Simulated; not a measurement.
# Phonons of Be2B (Fm-3m) against volume, part 2 of 2

Aim: how the phonons of Be2B (Fm-3m) shift with volume, and the thermal expansion that follows.

DFT PBEsol, scalar-relativistic, plane waves, PAW; PAW set soft_1.

So far, highest frequency on the path or at a solved wavevector (cm⁻¹): step 2 (phonons on a q mesh) 721; step 4 (phonons at the other volume, volume ratio 0.97) 751.

## Step 6: Phonons at the other volume, volume ratio 1.03

The phonons are repeated at this volume on the same k and q meshes.

File input.yaml:

```yaml
crystal:
  lattice:
    - [0.0, 2.2988926473, 2.2988926473]
    - [2.2988926473, 0.0, 2.2988926473]
    - [2.2988926473, 2.2988926473, 0.0]
  atoms:
    - { symbol: Be, position: [0.25, 0.25, 0.25] }
    - { symbol: Be, position: [0.75, 0.75, 0.75] }
    - { symbol: B, position: [0.0, 0.0, 0.0] }
kpoints:
  mp_grid: { grid: [16, 16, 16] }
hamiltonian:
  xc: pbesol
  pseudopotentials: { kind: paw, paw: { folder: soft_1 }, xc_functional: pbe }
scf:
  occupations: { method: methfessel_paxton, width: 0.2 }
output:
  eigenvalues: true
phonons:
  method: dfpt
  qmesh: [4, 4, 4]
  temperatures: { t_max: 1000, t_step: 50 }
  qpath:
    path:
      - [[0.0, 0.0, 0.0], [0.5, 0.0, 0.5], [0.625, 0.25, 0.625]]
      - [[0.375, 0.375, 0.75], [0.0, 0.0, 0.0], [0.5, 0.5, 0.5], [0.5, 0.25, 0.75], [0.5, 0.0, 0.5]]
    npoints: 10
```

Launch:

```
$ dft run input.yaml --threads 4 --pin off --max-ram 10240MiB --backend cpu --events-out ev --progress --plain --runs-dir out
```

Numbers of over 12 decimals in the logs are rounded to 6 here.

The log of the run:

```text
[...]
Crystal: 3 atoms, lattice volume = 24.299 Å³
Basis set: ecut = 420 eV, 531 PW (Γ), exchange–correlation on 48×48×48 points (8 copies of the dense FFT grid, shifted against one another)
Bands: 8, of which v1, the nominal top of the filled ones, is band 4 counted from 1 (3 counted from 0)
Symmetry: 48 space group operations
k-points: 145 of 4096
[...]
Fermi energy:    6.660521 eV
[...]
--- Band table (eV; the first three rows and the last of 145) ---
[...]
ASR residual: 3.520e-5 → 0.000e0 eV/Å²; symmetrization residual: 1.105e-7 eV/Å²
  ASR residual per site (eV/Å²): 4.52e-6 4.52e-6 3.52e-5
  Γ frequencies (cm⁻¹): 0.00 0.00 0.00 486.96 486.96 486.96 675.79 675.79 675.79
--- Phonons (arbitrary-q DFPT): 8 irreducible q on the 4×4×4 mesh ---
[...]
interpolated dispersion: 62 rows × 9 modes
[...]
[key lines of the parts left out:]
SCF converged after 7 iterations
Free energy (F): -333.206739 eV
```

Run time: 3.7 min. Hardware: 4 threads of Arm Neoverse N1, shared host; peak memory 2.1 GiB.

Numbers from this step:

| Property | Result |
| --- | --- |
| sum-rule residual before enforcement | 3.52e-5 eV/Å² |
| highest frequency on the path or at a solved wavevector | 691.6 cm⁻¹ |
| mean frequency | 502.2 cm⁻¹ |
| Debye temperature (second moment) | 962 K |
| logarithmic mean frequency | 483.4 cm⁻¹ |
| highest optical mode at the zone centre (no LO-TO term) | 675.8 cm⁻¹ |
| lowest optical zone-centre mode | 487.0 cm⁻¹ |
| lowest mode on the q mesh (acoustic modes at Γ apart) | 217.1 cm⁻¹ |
| zero-point energy per atom | 93.39 meV |
| heat capacity at 300 K | 15.70 J/(mol atoms K) |
| vibrational entropy at 300 K | 9.399 J/(mol atoms K) |

Frequencies (cm⁻¹) solved at each irreducible wavevector; negative means imaginary. Frequencies by wavevector, by row:

| q in reciprocal lattice units | star | mode 1 | mode 2 | mode 3 | mode 4 | mode 5 | mode 6 | mode 7 | mode 8 | mode 9 |
| --- | --- | --- | --- | --- | --- | --- | --- | --- | --- | --- |
| 0 0 0 | 1 | 0 | 0 | 0 | 487 | 487 | 487 | 675.8 | 675.8 | 675.8 |
| 0 0 0.25 | 8 | 217.1 | 217.1 | 349.7 | 467.4 | 470.6 | 470.6 | 614.9 | 676.4 | 676.4 |
| 0 0 -0.5 | 4 | 325.5 | 325.5 | 459.2 | 459.2 | 488.3 | 552.1 | 639.7 | 672.8 | 672.8 |
| 0 0.25 0.25 | 6 | 279.6 | 279.6 | 373.8 | 450.6 | 482.7 | 482.7 | 642.8 | 660.5 | 660.5 |
| 0 0.25 -0.5 | 24 | 373 | 383.8 | 448.8 | 449.2 | 506.6 | 529.1 | 631.5 | 662.2 | 666.3 |
| 0 0.25 -0.25 | 12 | 324.6 | 356.4 | 432.6 | 474.5 | 481.2 | 482.2 | 625.8 | 632.3 | 684.7 |
| 0 -0.5 -0.5 | 3 | 401.4 | 401.4 | 467.4 | 472.9 | 472.9 | 491.8 | 633.5 | 655 | 655 |
| 0.25 -0.5 -0.25 | 6 | 396.2 | 429.2 | 460.5 | 460.5 | 477.2 | 592.7 | 633.5 | 633.5 | 668.6 |

The highest optical mode at the zone centre (no LO-TO term) is 675.8 cm⁻¹, -28.4 cm⁻¹ against the base run.

## Step 7: Grüneisen parameters

The Grüneisen parameter of a mode is minus the logarithmic change of its frequency with volume, −d ln ω / d ln V; weighted by heat capacity it gives the expansion.

This step gave:

* bulk modulus: 148.4 GPa

The phonon branches at the labelled points (cm⁻¹):

| point | branch 1 | branch 2 | branch 3 | branch 4 | branch 5 | branch 6 | branch 7 | branch 8 | branch 9 |
| --- | --- | --- | --- | --- | --- | --- | --- | --- | --- |
| Γ | 0 | 0 | 0 | 512 | 512 | 512 | 704 | 704 | 704 |
| halfway | 286 | 286 | 385 | 470 | 503 | 503 | 668 | 691 | 691 |
| X | 419 | 419 | 481 | 481 | 483 | 514 | 652 | 687 | 687 |
| halfway | 422 | 429 | 470 | 470 | 487 | 548 | 651 | 688 | 690 |
| U | 429 | 434 | 439 | 476 | 501 | 576 | 647 | 688 | 698 |
| jump to K | 429 | 434 | 439 | 476 | 501 | 576 | 647 | 688 | 698 |
| halfway | 255 | 295 | 412 | 478 | 487 | 489 | 649 | 666 | 721 |
| Γ | 0 | 0 | 0 | 512 | 512 | 512 | 704 | 704 | 704 |
| halfway | 221 | 221 | 360 | 486 | 494 | 494 | 642 | 705 | 705 |
| L | 332 | 332 | 481 | 481 | 506 | 567 | 662 | 703 | 703 |
| halfway | 373 | 394 | 458 | 468 | 538 | 553 | 668 | 676 | 705 |
| W | 413 | 435 | 472 | 472 | 493 | 615 | 660 | 660 | 700 |
| halfway | 417 | 446 | 452 | 477 | 488 | 571 | 650 | 682 | 696 |
| X | 419 | 419 | 481 | 481 | 483 | 514 | 652 | 687 | 687 |

The same for volume x 0.97:

| point | branch 1 | branch 2 | branch 3 | branch 4 | branch 5 | branch 6 | branch 7 | branch 8 | branch 9 |
| --- | --- | --- | --- | --- | --- | --- | --- | --- | --- |
| Γ | 0 | 0 | 0 | 538 | 538 | 538 | 734 | 734 | 734 |
| X | 438 | 438 | 490 | 490 | 499 | 538 | 672 | 720 | 720 |
| U | 446 | 448 | 450 | 484 | 517 | 599 | 671 | 720 | 730 |
| K | 446 | 448 | 450 | 484 | 517 | 599 | 671 | 720 | 730 |
| Γ | 0 | 0 | 0 | 538 | 538 | 538 | 734 | 734 | 734 |
| L | 338 | 338 | 504 | 504 | 525 | 581 | 687 | 734 | 734 |
| W | 431 | 440 | 483 | 483 | 510 | 638 | 689 | 689 | 733 |
| X | 438 | 438 | 490 | 490 | 499 | 538 | 672 | 720 | 720 |

The same for volume x 1.03:

| point | branch 1 | branch 2 | branch 3 | branch 4 | branch 5 | branch 6 | branch 7 | branch 8 | branch 9 |
| --- | --- | --- | --- | --- | --- | --- | --- | --- | --- |
| Γ | 0 | 0 | 0 | 487 | 487 | 487 | 676 | 676 | 676 |
| X | 401 | 401 | 467 | 473 | 473 | 492 | 634 | 655 | 655 |
| U | 410 | 420 | 432 | 468 | 486 | 555 | 624 | 658 | 667 |
| K | 410 | 420 | 432 | 468 | 486 | 555 | 624 | 658 | 667 |
| Γ | 0 | 0 | 0 | 487 | 487 | 487 | 676 | 676 | 676 |
| L | 326 | 326 | 459 | 459 | 488 | 552 | 640 | 673 | 673 |
| W | 396 | 429 | 460 | 460 | 477 | 593 | 634 | 634 | 669 |
| X | 401 | 401 | 467 | 473 | 473 | 492 | 634 | 655 | 655 |

The first set of phonon branches as a text plot (rows in cm⁻¹):

```
    736 |                       **
    704 |***********   *********  ******************************
    673 |    ***    **** ************    **     *****************
    642 |       ******************         *****           ******
    611 |                                                ****
    579 |                ***                     **    **    *
    548 |              **   *                  **  ****       *
    517 |*******  *****   *****     *******   *  ****  **      **
    485 |  **************************    *************  *********
    454 |       *       *** ****              *      ****  ****
    423 |           ********    *            *          *********
    391 |      *  **        *                        ****
    360 |        *           **  *          *      ****
    329 |    ** *            ***                ****
    297 |      *               **          *  **
    266 |                       * **         *
    235 |   ***                  *        * *
    204 |                        ***
    172 |  **                       *    * *
    141 |  *                      ***     *
    110 |                           **
     78 | *                          *  **
     47 |                            *  *
     16 |*                            **
         Γ           X  U|K            Γ         L        W     X
```

Mode Grueneisen parameter -dln(w)/dln(V), modes matched by rank; at Γ the acoustic branches take the value of a neighbouring point of the path. The mode Grüneisen parameters at the labelled points ():

| point | branch 1 | branch 2 | branch 3 | branch 4 | branch 5 | branch 6 | branch 7 | branch 8 | branch 9 |
| --- | --- | --- | --- | --- | --- | --- | --- | --- | --- |
| Γ | 0.65 | 0.65 | 0.89 | 1.67 | 1.67 | 1.67 | 1.37 | 1.37 | 1.37 |
| halfway | 0.72 | 0.72 | 1.02 | 1.39 | 1.38 | 1.38 | 1.31 | 1.48 | 1.48 |
| X | 1.46 | 1.46 | 0.78 | 0.59 | 0.90 | 1.49 | 0.97 | 1.58 | 1.58 |
| halfway | 1.47 | 1.30 | 0.62 | 0.59 | 1.09 | 1.32 | 1.03 | 1.56 | 1.56 |
| U | 1.43 | 1.05 | 0.67 | 0.55 | 1.01 | 1.29 | 1.21 | 1.52 | 1.51 |
| jump to K | 1.43 | 1.05 | 0.67 | 0.55 | 1.01 | 1.29 | 1.21 | 1.52 | 1.51 |
| halfway | 0.43 | 0.57 | 1.13 | 1.65 | 1.27 | 1.34 | 1.46 | 1.50 | 1.39 |
| Γ | 0.16 | 0.66 | 0.99 | 1.67 | 1.67 | 1.67 | 1.37 | 1.37 | 1.37 |
| halfway | 0.53 | 0.53 | 0.97 | 1.34 | 1.61 | 1.61 | 1.45 | 1.40 | 1.40 |
| L | 0.63 | 0.63 | 1.54 | 1.54 | 1.20 | 0.86 | 1.19 | 1.45 | 1.45 |
| halfway | 0.59 | 0.78 | 1.33 | 1.23 | 0.78 | 1.26 | 1.34 | 1.45 | 1.48 |
| W | 1.39 | 0.42 | 0.78 | 0.78 | 1.11 | 1.23 | 1.39 | 1.39 | 1.54 |
| halfway | 1.42 | 1.12 | 0.66 | 0.60 | 1.10 | 1.30 | 1.09 | 1.54 | 1.55 |
| X | 1.46 | 1.46 | 0.78 | 0.59 | 0.90 | 1.49 | 0.97 | 1.58 | 1.58 |

The mode Grüneisen parameters as a text plot (rows in , shown from 0.4 to 1.7 only):

```
   1.64 |***                *** ************
   1.59 |   *       ***    *      ***     * ****               **
   1.54 |        ***   ****    *  **            ****     ******
   1.49 |    ****    * ** ** *****         *       ** ***   *
   1.44 |   ***     ***   * ********      ***************  *  ***
   1.38 |****  *      *        ************** *     *  ******* *
   1.33 |    ***  ***  *   *    *           *        **    *  *
   1.28 |       *      **********              *    *****   ***
   1.23 |       **        *                     * *** *  ****
   1.18 |        *      **     *             *  ***     *
   1.13 |       * **           **                      *  *****
   1.07 |        ***   ****      *            *              **
   1.02 |      *       * **  **   ***   **   **        ***  *
   0.97 |    **  *  ***    *         ***  ***                  **
   0.92 |  **     ** *     **                  *        *       *
   0.87 |**                  **                 ***        *
   0.81 |       *   *       *                      **  ***
   0.76 |            *                               **  **
   0.71 |      *    * *     ***                            *   **
   0.66 |******       *   *          ***             *         **
   0.61 |            * **  *   *  ***         ********* *   ***
   0.56 |               *****   **          **         *     *
   0.50 |                    **            *
   0.45 |                      **       ***              * **
         Γ           X  U|K            Γ         L        W     X
```

(dS/dlnV)/C_V. The thermodynamic Grueneisen parameter by temperature:

| temperature (K) | thermodynamic Grueneisen parameter |
| --- | --- |
| 50 | 0.575 |
| 100 | 0.832 |
| 150 | 0.98 |
| 200 | 1.05 |
| 250 | 1.09 |
| 300 | 1.11 |
| 350 | 1.12 |
| 400 | 1.13 |
| 450 | 1.14 |
| 500 | 1.14 |
| 550 | 1.15 |
| 600 | 1.15 |
| 650 | 1.15 |
| 700 | 1.15 |
| 750 | 1.16 |
| 800 | 1.16 |
| 850 | 1.16 |
| 900 | 1.16 |
| 950 | 1.16 |
| 1000 | 1.16 |

Gamma C_V/(B V) at the static volume. Volume expansion against temperature:

| temperature (K) | volume expansion (1e-6/K) |
| --- | --- |
| 50 | 0.12 |
| 100 | 2.04 |
| 150 | 7.4 |
| 200 | 13.8 |
| 250 | 19.5 |
| 300 | 24.0 |
| 350 | 27.4 |
| 400 | 30.0 |
| 450 | 32.0 |
| 500 | 33.5 |
| 550 | 34.7 |
| 600 | 35.7 |
| 650 | 36.4 |
| 700 | 37.1 |
| 750 | 37.6 |
| 800 | 38 |
| 850 | 38.4 |
| 900 | 38.7 |
| 950 | 38.9 |
| 1000 | 39.2 |

## Step 8: Outcome

| Quantity | Value |
| --- | --- |
| bulk modulus | 148 GPa |
| thermodynamic Grüneisen parameter at 300 K | 1.107 |
| volume expansion at 300 K, estimated | 23.97 × 10⁻⁶ K⁻¹ |

What this shows: By this estimate the volume grows by 24.0 × 10⁻⁶ per kelvin at 300 K. The highest optical mode at Γ goes from 734 to 676 cm⁻¹ as the cell grows, a Grüneisen parameter of 1.37. Mode parameters on the path run from 0.16 to 1.7, with a median of 1.3. Branches are matched by rank, so values near crossings are rough. The expansion is the Grüneisen estimate at the static volume, with the static bulk modulus. With no gap, or one that is small against the smearing, the frequencies hang on the k mesh and the smearing, most of all near Kohn anomalies. The phonon runs are without spin polarisation, although the cell has an odd electron count. The PAW files were made for PBE and serve the other functionals too.

[Logs are printed without paths, hosts, clocks, repeated set-up lines and the standing remarks that a program may print on its own settings, such as how far it seeks lower states.]

[Hosts, paths, dates, database ids (printed as entryN), source tags and the programs' standing remarks are cut or masked in the printed files.]
